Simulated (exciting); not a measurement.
Consider SrClF, space group P4/nmm.

```
Sr Cl F
1.0
     4.12590    0.00000    0.00000
     0.00000    4.12590    0.00000
     0.00000    0.00000    6.95790
Sr Cl F
2 2 2
Cartesian
  0.0000 2.0629 5.5559
  2.0629 0.0000 1.4020
  0.0000 2.0629 2.4847
  2.0629 0.0000 4.4732
  2.0629 2.0629 0.0000
  0.0000 0.0000 0.0000
```

Absorber: atom 5, with 4 Sr at 2.49 Å (tetrahedral, site symmetry -4m2). Method: exciting, all-electron LAPW+lo, LDA, exchange and screened direct term (singlet BSE), 3×3×2 shifted k points, 50 conduction bands, |G+q| up to 3 bohr⁻¹, full RPA screening with nempty = 83, Lorentzian half width 0.45 eV.

Q: What does the F K spectrum look like, and is there a bound core exciton?

Bound core exciton? Yes on this mesh: the first bright state (over 5 % of the brightest) lies at -0.64 eV from the Kohn–Sham onset and at -1.01 eV from the lowest bare transition of its own mesh; weaker or dark states reach down to -1.06 eV. Maxima (height): -0.1 eV (1.00), 2.8 eV (0.26), 5.2 eV (0.27) and 12.3 eV (0.17).

Energy from the Kohn–Sham onset, core level to the lowest empty state found on the meshes used; Im ε in relative units:

```
E (eV)  Im ε
  -4.0  0.02
  -3.5  0.03
  -3.0  0.04
  -2.5  0.05
  -2.0  0.08
  -1.5  0.15
  -1.0  0.35
  -0.5  0.77
   0.0  0.96
   0.5  0.53
   1.0  0.38
   1.5  0.31
   2.0  0.25
   2.5  0.24
   3.0  0.25
   3.5  0.20
   4.0  0.17
   4.5  0.22
   5.0  0.27
   5.5  0.26
   6.0  0.25
   6.5  0.22
   7.0  0.15
   7.5  0.12
   8.0  0.11
   8.5  0.11
   9.0  0.12
   9.5  0.13
  10.0  0.11
  10.5  0.08
  11.0  0.09
  11.5  0.12
  12.0  0.15
  12.5  0.16
  13.0  0.15
  13.5  0.14
  14.0  0.11
  14.5  0.09
  15.0  0.09
  15.5  0.08
  16.0  0.10
  16.5  0.10
  17.0  0.09
  17.5  0.08
  18.0  0.08
  18.5  0.08
  19.0  0.09
```

A mesh of 18 points doesn't converge binding energies, and fine structure above the first lines is partly noise of the mesh. The kernel cutoff is low for a compact core orbital, so the effect of exchange is a lower bound. The zero comes from the unshifted 4×4×2 ground-state mesh; it is exact only where the band minimum lies on that mesh. The structure is a published determination, not relaxed.

Wall times in the study that this comes from, which may hold more runs than are used here (exciting, LDA, LAPW, SrClF, 6 atoms), all on 4 MPI ranks of Intel Xeon at 2.50GHz (Skylake/Cascade Lake), shared host:

| run | k-mesh | empty bands | runs | wall time |
| --- | --- | --- | --- | --- |
| SCF | 4×4×2 | – | 2 | 87 to 93 s each |
| core-level BSE | 3×3×2 | 50 | 1 | 23 min |

Each time is that of one step. Some steps read the files of earlier runs, which need not all be listed here.

[Banner, clock and machine lines of the logs are left out without a mark of their own.]

[Logs are printed without paths, hosts, clocks, repeated set-up lines and the standing remarks that a program may print on its own settings, such as how far it seeks lower states.]

[Hosts, paths, dates, database ids (printed as entryN), source tags and the programs' standing remarks are cut or masked in the printed files.]
